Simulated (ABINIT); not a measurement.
# MgO (scaled on purpose to 0.92 of the tabulated volume): electron–phonon self-energy of the band edges in ABINIT

How far do phonons shift the band edges of MgO (scaled on purpose to 0.92 of the tabulated volume), and how fast does the sum over wavevectors converge?

Program: ABINIT 10.8.3. Level of theory: DFT PBEsol, scalar-relativistic, plane waves, PseudoDojo norm-conserving pseudopotentials. Results are calculated unless marked as measured.

## Step 1: The starting structure

The structure is hexagonal, space group P-6m2 (No. 187). The conventional cell has a = 2.857 Å, b = 2.857 Å, c = 2.606 Å, α = 90.00°, β = 90.00°, γ = 120.00°. Nearest to Mg lie 6 O at 2.10 Å. O has 6 Mg at 2.10 Å nearest. Farther neighbours and most contacts between anions are not listed.

## Step 2: Relaxing the structure

Band edges move by tens of meV for each per cent of volume, so cell and ions are relaxed before anything is read from the bands.

relax.abi

```
# relaxation
ionmov 2
optcell 3
ecutsm 0.5
dilatmx 1.08
ntime 40
tolmxf 2.0d-06
tolvrs 1.0d-14
prtwf 0
prtden 0
chksymtnons 0

# basis, mesh and filling
ecut 42.0
ngkpt 6 6 6
nshiftk 1
shiftk 0.0 0.0 0.0
istwfk *1
occopt 1
nband 8
nstep 100
diemac 9.0
prtebands 0
prtgsr 0

# cell and atoms
acell 3*1.0 Angstrom
rprim 
    2.857486299 0.0 0.0
    -1.428743149 2.474655729 0.0
    0.0 0.0 2.606226826
ntypat 2
znucl 12 8
natom 2
typat 1 2
xred 
    0.0 0.0 0.0
    0.33333333 0.66666667 0.5
pp_dirpath "./pseudo"
pseudos "Mg.upf, O.upf"
```

On the command line:

```sh
> OMP_NUM_THREADS=1 mpirun -n 4 abinit relax.abi > relax.log
```

Numbers of over 12 decimals in the logs are rounded to 6 here.

The program printed:

```text
- input  file    -> relax.abi
- output file    -> relax.abo
- root for input  files -> relaxi
- root for output files -> relaxo

 Symmetries : space group P-6 m 2 (#187); Bravais hP (primitive hexag.)
================================================================================
 Values of the parameters that define the memory need of the present run
     intxc =       0    ionmov =       2      iscf =       7    lmnmax =       5
[...]
0.01389    0.02778    0.05556    0.00926
           xangst      4.3379577270E-27  2.5045210574E-27  0.0000000000E+00
[...]
xcart      8.1975520499E-27  4.7328588751E-27  0.0000000000E+00
                       6.2882948125E-10  3.1122712486E+00  2.4709900432E+00
             xred      2.0276119942E-27  1.0138059950E-27  0.0000000000E+00
                       3.3333333333E-01  6.6666666667E-01  5.0000000000E-01
            znucl       12.00000    8.00000

================================================================================
[key lines of the parts left out:]
pressure_GPa:   8.8281E+00
Total energy (etotal) [Ha]= -7.58859643859587E+01
```

Elapsed: 20 s, on 4 MPI ranks of Intel Xeon at 2.70GHz, shared host; peak memory 0.08 GiB.

Relaxation path:

```tsv
step	energy less that of the first step (eV)	largest force (eV/Å)	volume (Å³)
1	0.0000	0.0000	18.43
2	-0.0005	0.0000	18.43
3	-0.0006	0.0000	18.43
```

```tsv
conventional cell, symmetrised	before	after	change
a (Å)	2.857	2.853	-0.2 %
b (Å)	2.857	2.853	-0.2 %
c (Å)	2.606	2.615	+0.3 %
volume (Å³/atom)	9.21	9.21	-0.0 %
```

The relaxed structure:

```cif
data_structure
_symmetry_space_group_name_H-M 'P 1'
_symmetry_Int_Tables_number 1
_cell_length_a 2.8526
_cell_length_b 2.8526
_cell_length_c 2.6152
_cell_angle_alpha 90.000
_cell_angle_beta 90.000
_cell_angle_gamma 120.000
_cell_volume 18.43
loop_
_atom_site_label
_atom_site_type_symbol
_atom_site_fract_x
_atom_site_fract_y
_atom_site_fract_z
_atom_site_occupancy
Mg1 Mg 0.00000 0.00000 0.00000 1
O2 O 0.33333 0.66667 0.50000 1
```

Numbers from this step:

| Property | Result |
| --- | --- |
| free energy | -2064.9623 eV |
| volume per atom | 9.215 Å³ |
| pressure | 8.828 GPa |

The cell shrank by 0.0 % in volume.

## Step 3: Ground state

The ground state, with its potential written out for the Sternheimer part of the self-energy.

gs.abi

```
# ground state
tolvrs 1.0d-16
prtden 1
prtwf 1

# basis, mesh and filling
ecut 42.0
ngkpt 8 8 8
nshiftk 1
shiftk 0.0 0.0 0.0
istwfk *1
occopt 1
nband 8
nstep 100
diemac 9.0
prtebands 0
prtgsr 0

# cell and atoms
acell 3*1.0 Angstrom
rprim 
    2.852588984 0.0 0.0
    -1.426294492 2.470414527 0.0
    0.0 0.0 2.615183238
ntypat 2
znucl 12 8
natom 2
typat 1 2
xred 
    0.0 0.0 0.0
    0.3333333333 0.6666666667 0.5
pp_dirpath "./pseudo"
pseudos "Mg.upf, O.upf"

prtpot 1
```

On the command line:

```sh
> OMP_NUM_THREADS=1 mpirun -n 4 abinit gs.abi > gs.log
```

The program printed:

```text
- input  file    -> gs.abi
- output file    -> gs.abo
- root for input  files -> gsi
- root for output files -> gso

 Symmetries : space group P-6 m 2 (#187); Bravais hP (primitive hexag.)
================================================================================
 Values of the parameters that define the memory need of the present run
     intxc =       0    ionmov =       0      iscf =       7    lmnmax =       5
     lnmax =       5     mgfft =      32  mpssoang =       3    mqgrid =    3001
[...]
0.02344    0.02344    0.00391    0.02344    0.02344    0.02344
                       [...]
           xangst      0.0000000000E+00  0.0000000000E+00  0.0000000000E+00
[...]
xcart      0.0000000000E+00  0.0000000000E+00  0.0000000000E+00
                      -6.1785043618E-16  3.1122712490E+00  2.4709900444E+00
             xred      0.0000000000E+00  0.0000000000E+00  0.0000000000E+00
                       3.3333333333E-01  6.6666666667E-01  5.0000000000E-01
            znucl       12.00000    8.00000

================================================================================
[key lines of the parts left out:]
pressure_GPa:   8.7675E+00
```

Wall time 13 s (4 MPI ranks); peak memory 0.08 GiB.

This step gave:

| Item | Value |
| --- | --- |
| free energy | -2064.9636 eV |
| pressure | 8.767 GPa |

The run ends at a pressure of 8.77 GPa.

## Step 4: Phonons and first-order potentials

Phonons and first-order potentials on the 4×4×4 mesh, with the field response for the long-range dipole terms.

dfpt.abi

```
ndtset 13

# common to the responses
getwfk_filepath "gso_WFK"
nqpt 1
kptopt 3
rfphon 1
rfatpol 1 2
rfdir 1 1 1
tolvrs 1.0d-08
prtpot 1
prtwf 0
prepgkk 0

# d/dk
qpt1 0.0 0.0 0.0
kptopt1 2
rfphon1 0
rfelfd1 2
iscf1 -3
tolvrs1 0.0
tolwfr1 1.0d-18
prtwf1 1
prtpot1 0

# zone centre: displacements and field
qpt2 0.0 0.0 0.0
kptopt2 2
rfelfd2 3
getddk2 1

# the other wavevectors
qpt3 0.25 0.0 0.0
qpt4 0.5 0.0 0.0
qpt5 0.25 0.25 0.0
qpt6 0.0 0.0 0.25
qpt7 0.25 0.0 0.25
qpt8 0.5 0.0 0.25
qpt9 0.25 0.25 0.25
qpt10 0.0 0.0 0.5
qpt11 0.25 0.0 0.5
qpt12 0.5 0.0 0.5
qpt13 0.25 0.25 0.5
getwfq_filepath3 "gso_WFK"
getwfq_filepath4 "gso_WFK"
getwfq_filepath5 "gso_WFK"
getwfq_filepath6 "gso_WFK"
getwfq_filepath7 "gso_WFK"
getwfq_filepath8 "gso_WFK"
getwfq_filepath9 "gso_WFK"
getwfq_filepath10 "gso_WFK"
getwfq_filepath11 "gso_WFK"
getwfq_filepath12 "gso_WFK"
getwfq_filepath13 "gso_WFK"

# basis, mesh and filling
ecut 42.0
ngkpt 8 8 8
nshiftk 1
shiftk 0.0 0.0 0.0
istwfk *1
occopt 1
nband 8
nstep 100
diemac 9.0
prtebands 0
prtgsr 0

# cell and atoms
acell 3*1.0 Angstrom
rprim 
    2.852588984 0.0 0.0
    -1.426294492 2.470414527 0.0
    0.0 0.0 2.615183238
ntypat 2
znucl 12 8
natom 2
typat 1 2
xred 
    0.0 0.0 0.0
    0.3333333333 0.6666666667 0.5
pp_dirpath "./pseudo"
pseudos "Mg.upf, O.upf"
```

On the command line:

```sh
> OMP_NUM_THREADS=1 mpirun -n 4 abinit dfpt.abi > dfpt.log
```

The program printed:

```text
- input  file    -> dfpt.abi
- output file    -> dfpt.abo
- root for input  files -> dfpti
- root for output files -> dfpto

 DATASET    1 : space group P-6 m 2 (#187); Bravais hP (primitive hexag.)
================================================================================
 Values of the parameters that define the memory need for DATASET  1 (RF).
     intxc =       0      iscf =      -3    lmnmax =       5     lnmax =       5
     mgfft =      32  mpssoang =       3    mqgrid =    3001     natom =       2
[...]
[...]
                       outvars : Printing only first  50 k-points.
           xangst      0.0000000000E+00  0.0000000000E+00  0.0000000000E+00
[...]
xcart      0.0000000000E+00  0.0000000000E+00  0.0000000000E+00
                      -6.1785043618E-16  3.1122712490E+00  2.4709900444E+00
             xred      0.0000000000E+00  0.0000000000E+00  0.0000000000E+00
                       3.3333333333E-01  6.6666666667E-01  5.0000000000E-01
            znucl       12.00000    8.00000

================================================================================
```

Wall time 46 min (4 MPI ranks); peak memory 0.16 GiB.

ε∞:

```
3.35 0.00 0.00
0.00 3.35 0.00
0.00 0.00 3.43
```

The principal values of the ε∞ are 3.35, 3.35 and 3.43.

## Step 5: Bands for the sum, k-mesh 4×4×4

The sum over wavevectors needs wavefunctions at k + q, with a few empty bands.

nscf4_18.abi

```
# bands on the mesh of the sum
iscf -2
getden_filepath "gso_DEN"
tolwfr 1.0d-16
nbdbuf 4
prtwf 1

# basis, mesh and filling
ecut 42.0
ngkpt 4 4 4
nshiftk 1
shiftk 0.0 0.0 0.0
istwfk *1
occopt 1
nband 22
nstep 100
diemac 9.0
prtebands 0
prtgsr 0

# cell and atoms
acell 3*1.0 Angstrom
rprim 
    2.852588984 0.0 0.0
    -1.426294492 2.470414527 0.0
    0.0 0.0 2.615183238
ntypat 2
znucl 12 8
natom 2
typat 1 2
xred 
    0.0 0.0 0.0
    0.3333333333 0.6666666667 0.5
pp_dirpath "./pseudo"
pseudos "Mg.upf, O.upf"
```

On the command line:

```sh
> OMP_NUM_THREADS=1 mpirun -n 4 abinit nscf4_18.abi > nscf4_18.log
```

The program printed:

```text
- input  file    -> nscf4_18.abi
- output file    -> nscf4_18.abo
- root for input  files -> nscf4_18i
- root for output files -> nscf4_18o

 Symmetries : space group P-6 m 2 (#187); Bravais hP (primitive hexag.)
================================================================================
 Values of the parameters that define the memory need of the present run
     intxc =       0    ionmov =       0      iscf =      -2    lmnmax =       5
     lnmax =       5     mgfft =      32  mpssoang =       3    mqgrid =    3001
[...]
wtk        0.01563    0.09375    0.04688    0.09375    0.03125    0.18750
                         0.09375    0.18750    0.01563    0.09375    0.04688    0.09375
           xangst      0.0000000000E+00  0.0000000000E+00  0.0000000000E+00
[...]
xcart      0.0000000000E+00  0.0000000000E+00  0.0000000000E+00
                      -6.1785043618E-16  3.1122712490E+00  2.4709900444E+00
             xred      0.0000000000E+00  0.0000000000E+00  0.0000000000E+00
                       3.3333333333E-01  6.6666666667E-01  5.0000000000E-01
            znucl       12.00000    8.00000

================================================================================
```

Wall time 5.5 s (4 MPI ranks); peak memory 0.07 GiB.

This step gave:

```
gap on the mesh of this run : 3.673 eV
```

## Step 6: Self-energy, k-mesh 4×4×4, fine mesh 4×4×4

The Fan–Migdal and Debye–Waller terms at the band edges. High empty bands enter by the Sternheimer equation, and the divergence of polar coupling at the zone centre is integrated analytically.

eph_q4.abi

```
# electron-phonon self-energy
optdriver 7
eph_task 4
getddb_filepath "merged_DDB"
getdvdb_filepath "merged_DVDB"
getwfk_filepath "nscf4_18o_WFK"
getpot_filepath "gso_POT"
ddb_ngqpt 4 4 4
eph_ngqpt_fine 4 4 4
eph_stern 1
eph_intmeth 1
zcut 0.01 eV
tmesh 0.0 100.0 9
gw_qprange 0
symsigma 1
eph_frohl_ntheta 12
nfreqsp 241
freqspmax 2.4 eV
prtphdos 0
mixprec 1
boxcutmin 1.1
tolwfr 1.0d-14

# basis, mesh and filling
ecut 42.0
ngkpt 4 4 4
nshiftk 1
shiftk 0.0 0.0 0.0
istwfk *1
occopt 1
nband 18
nstep 100
diemac 9.0
prtebands 0
prtgsr 0

# cell and atoms
acell 3*1.0 Angstrom
rprim 
    2.852588984 0.0 0.0
    -1.426294492 2.470414527 0.0
    0.0 0.0 2.615183238
ntypat 2
znucl 12 8
natom 2
typat 1 2
xred 
    0.0 0.0 0.0
    0.3333333333 0.6666666667 0.5
pp_dirpath "./pseudo"
pseudos "Mg.upf, O.upf"
```

mrgddb.in

```
merged_DDB
merged
12
dfpto_DS2_DDB
dfpto_DS3_DDB
dfpto_DS4_DDB
dfpto_DS5_DDB
dfpto_DS6_DDB
dfpto_DS7_DDB
dfpto_DS8_DDB
dfpto_DS9_DDB
dfpto_DS10_DDB
dfpto_DS11_DDB
dfpto_DS12_DDB
dfpto_DS13_DDB
```

mrgdv.in

```
merged_DVDB
merged
60
dfpto_DS2_POT1
dfpto_DS2_POT3
dfpto_DS2_POT4
dfpto_DS2_POT6
dfpto_DS3_POT1
dfpto_DS3_POT2
dfpto_DS3_POT3
dfpto_DS3_POT4
dfpto_DS3_POT5
dfpto_DS3_POT6
dfpto_DS4_POT1
dfpto_DS4_POT2
dfpto_DS4_POT3
dfpto_DS4_POT4
dfpto_DS4_POT5
dfpto_DS4_POT6
dfpto_DS5_POT1
dfpto_DS5_POT3
dfpto_DS5_POT4
dfpto_DS5_POT6
dfpto_DS6_POT1
dfpto_DS6_POT3
dfpto_DS6_POT4
dfpto_DS6_POT6
dfpto_DS7_POT1
dfpto_DS7_POT2
dfpto_DS7_POT3
dfpto_DS7_POT4
dfpto_DS7_POT5
dfpto_DS7_POT6
dfpto_DS8_POT1
dfpto_DS8_POT2
dfpto_DS8_POT3
dfpto_DS8_POT4
dfpto_DS8_POT5
dfpto_DS8_POT6
dfpto_DS9_POT1
dfpto_DS9_POT3
dfpto_DS9_POT4
dfpto_DS9_POT6
dfpto_DS10_POT1
dfpto_DS10_POT3
dfpto_DS10_POT4
dfpto_DS10_POT6
dfpto_DS11_POT1
dfpto_DS11_POT2
dfpto_DS11_POT3
dfpto_DS11_POT4
dfpto_DS11_POT5
dfpto_DS11_POT6
dfpto_DS12_POT1
dfpto_DS12_POT2
dfpto_DS12_POT3
dfpto_DS12_POT4
dfpto_DS12_POT5
dfpto_DS12_POT6
dfpto_DS13_POT1
dfpto_DS13_POT3
dfpto_DS13_POT4
dfpto_DS13_POT6
```

On the command line:

```sh
> OMP_NUM_THREADS=1 mpirun -n 4 abinit eph_q4.abi > eph_q4.log
```

The program printed:

```text
- input  file    -> eph_q4.abi
- output file    -> eph_q4.abo
- root for input  files -> eph_q4i
- root for output files -> eph_q4o

 Symmetries : space group P-6 m 2 (#187); Bravais hP (primitive hexag.)
================================================================================
 Values of the parameters that define the memory need of the present run
     intxc =       0    ionmov =       0      iscf =       7    lmnmax =       5
     lnmax =       5     mgfft =      18  mpssoang =       3    mqgrid =    3001
[...]
tolwfr      1.00000000E-14
            tmesh      0.00000000E+00  1.00000000E+02  9.00000000E+00
            typat      1  2
           xangst      0.0000000000E+00  0.0000000000E+00  0.0000000000E+00
[...]
xcart      0.0000000000E+00  0.0000000000E+00  0.0000000000E+00
                      -6.1785043618E-16  3.1122712490E+00  2.4709900444E+00
             xred      0.0000000000E+00  0.0000000000E+00  0.0000000000E+00
                       3.3333333333E-01  6.6666666667E-01  5.0000000000E-01
             zcut      3.67493222E-04 Hartree
            znucl       12.00000    8.00000

================================================================================
```

Wall time 9.3 s (4 MPI ranks); peak memory 0.08 GiB.

Bands 1 to 8 are filled; E_QP and Z are left blank where the level sits near a pole and the linearised equation fails. Self energy, by row:

```tsv
T (K)	k1	k2	k3	band	E_KS (eV)	E_QP (eV)	E_QP - E_KS (eV)	Re Sigma(E_KS) (eV)	Im Sigma(E_KS) (eV)	Z	Fan-Migdal (eV)	Debye-Waller (eV)
0	0.25	0.25	0	8	5.317	-	-	0.704	-0.047	-	-4.269	4.972
0	0.25	0.25	0	9	13.48	-	-	-0.446	-0.046	-	-3.402	2.956
300	0.25	0.25	0	8	5.317	-	-	0.701	-0.06	-	-9.733	10.43
300	0.25	0.25	0	9	13.48	-	-	-0.424	-0.055	-	-6.056	5.632
600	0.25	0.25	0	8	5.317	-	-	0.729	-0.096	-	-18.21	18.94
600	0.25	0.25	0	9	13.48	-	-	-0.344	-0.085	-	-10.48	10.14
0	0	0	0	8	4.933	-	-	0.138	-0.02	-	-4.752	4.89
0	0	0	0	9	8.99	8.577	-0.413	-0.421	0	0.98	-0.4	-0.022
300	0	0	0	8	4.933	-	-	0.093	-0.027	-	-10.2	10.3
300	0	0	0	9	8.99	8.562	-0.428	-0.443	0	0.964	-0.376	-0.068
600	0	0	0	8	4.933	-	-	-0.012	-0.041	-	-18.73	18.71
600	0	0	0	9	8.99	8.52	-0.47	-0.501	-0.001	0.939	-0.364	-0.136
```

Non-adiabatic Allen-Heine-Cardona theory, fixed cell. Table of shift of the fundamental gap, on the mass shell by temperature:

```tsv
temperature (K)	shift of the fundamental gap, on the mass shell (meV)
0	-1125
100	-1124
200	-1129
300	-1144
400	-1169
500	-1198
600	-1230
700	-1264
800	-1299
```

## Step 7: Self-energy, k-mesh 8×8×8, fine mesh 8×8×8

A denser mesh for the sum, with the potentials interpolated from the coarse one.

eph_q8.abi, as its differences from eph_q4.abi of step 6:

```diff
@@ -5,6 +5,6 @@
 getdvdb_filepath "merged_DVDB"
-getwfk_filepath "nscf4_18o_WFK"
+getwfk_filepath "nscf8_18o_WFK"
 getpot_filepath "gso_POT"
 ddb_ngqpt 4 4 4
-eph_ngqpt_fine 4 4 4
+eph_ngqpt_fine 8 8 8
 eph_stern 1
@@ -25,3 +25,3 @@
 ecut 42.0
-ngkpt 4 4 4
+ngkpt 8 8 8
 nshiftk 1
```

On the command line:

```sh
> OMP_NUM_THREADS=1 mpirun -n 4 abinit eph_q8.abi > eph_q8.log
```

The program printed:

```text
- input  file    -> eph_q8.abi
- output file    -> eph_q8.abo
- root for input  files -> eph_q8i
- root for output files -> eph_q8o

 Symmetries : space group P-6 m 2 (#187); Bravais hP (primitive hexag.)
================================================================================
 Values of the parameters that define the memory need of the present run
     intxc =       0    ionmov =       0      iscf =       7    lmnmax =       5
     lnmax =       5     mgfft =      18  mpssoang =       3    mqgrid =    3001
[...]
tolwfr      1.00000000E-14
            tmesh      0.00000000E+00  1.00000000E+02  9.00000000E+00
            typat      1  2
           xangst      0.0000000000E+00  0.0000000000E+00  0.0000000000E+00
[...]
xcart      0.0000000000E+00  0.0000000000E+00  0.0000000000E+00
                      -6.1785043618E-16  3.1122712490E+00  2.4709900444E+00
             xred      0.0000000000E+00  0.0000000000E+00  0.0000000000E+00
                       3.3333333333E-01  6.6666666667E-01  5.0000000000E-01
             zcut      3.67493222E-04 Hartree
            znucl       12.00000    8.00000

================================================================================
```

It took 19 s on 4 MPI ranks; peak memory 0.1 GiB.

Bands 1 to 8 are filled; E_QP and Z are left blank where the level sits near a pole and the linearised equation fails. Self energy, by row:

```tsv
T (K)	k1	k2	k3	band	E_KS (eV)	E_QP (eV)	E_QP - E_KS (eV)	Re Sigma(E_KS) (eV)	Im Sigma(E_KS) (eV)	Z	Fan-Migdal (eV)	Debye-Waller (eV)
0	0.375	0.25	0	8	5.36	-	-	0.425	-0.019	-	-4.441	4.866
0	0.375	0.25	0	9	13.97	-	-	-0.003	-0.028	-	-3.201	3.199
300	0.375	0.25	0	8	5.36	-	-	0.434	-0.045	-	-9.947	10.38
300	0.375	0.25	0	9	13.97	-	-	0.018	-0.032	-	-6.198	6.217
600	0.375	0.25	0	8	5.36	-	-	0.468	-0.117	-	-18.35	18.82
600	0.375	0.25	0	9	13.97	-	-	0.107	-0.044	-	-11.09	11.2
0	0	0	0	8	4.933	-	-	0.439	-0.111	-	-4.34	4.779
0	0	0	0	9	8.99	8.735	-0.255	-0.265	0	0.964	-0.24	-0.025
300	0	0	0	8	4.933	-	-	0.467	-0.127	-	-9.782	10.25
300	0	0	0	9	8.99	8.715	-0.275	-0.29	-0.001	0.947	-0.206	-0.084
600	0	0	0	8	4.933	-	-	0.544	-0.168	-	-18.06	18.61
600	0	0	0	9	8.99	8.662	-0.328	-0.358	-0.001	0.915	-0.189	-0.17
```

Non-adiabatic Allen-Heine-Cardona theory, fixed cell. Shift of the fundamental gap, on the mass shell against temperature:

```tsv
temperature (K)	shift of the fundamental gap, on the mass shell (meV)
0	-690
100	-690
200	-701
300	-724
400	-755
500	-790
600	-826
700	-865
800	-904
```

On the mass shell the zero-point shift moves by +435 meV from the mesh before. The band edge has moved to another point of the mesh, so part of the change comes from another state.

[end of part 1 of 2]

[Launcher and loader lines and one remark on files are left out of these logs.]

[Logs are printed without paths, hosts, clocks, repeated set-up lines and the standing remarks that a program may print on its own settings, such as how far it seeks lower states.]

[Hosts, paths, dates, database ids (printed as entryN), source tags and the programs' standing remarks are cut or masked in the printed files.]
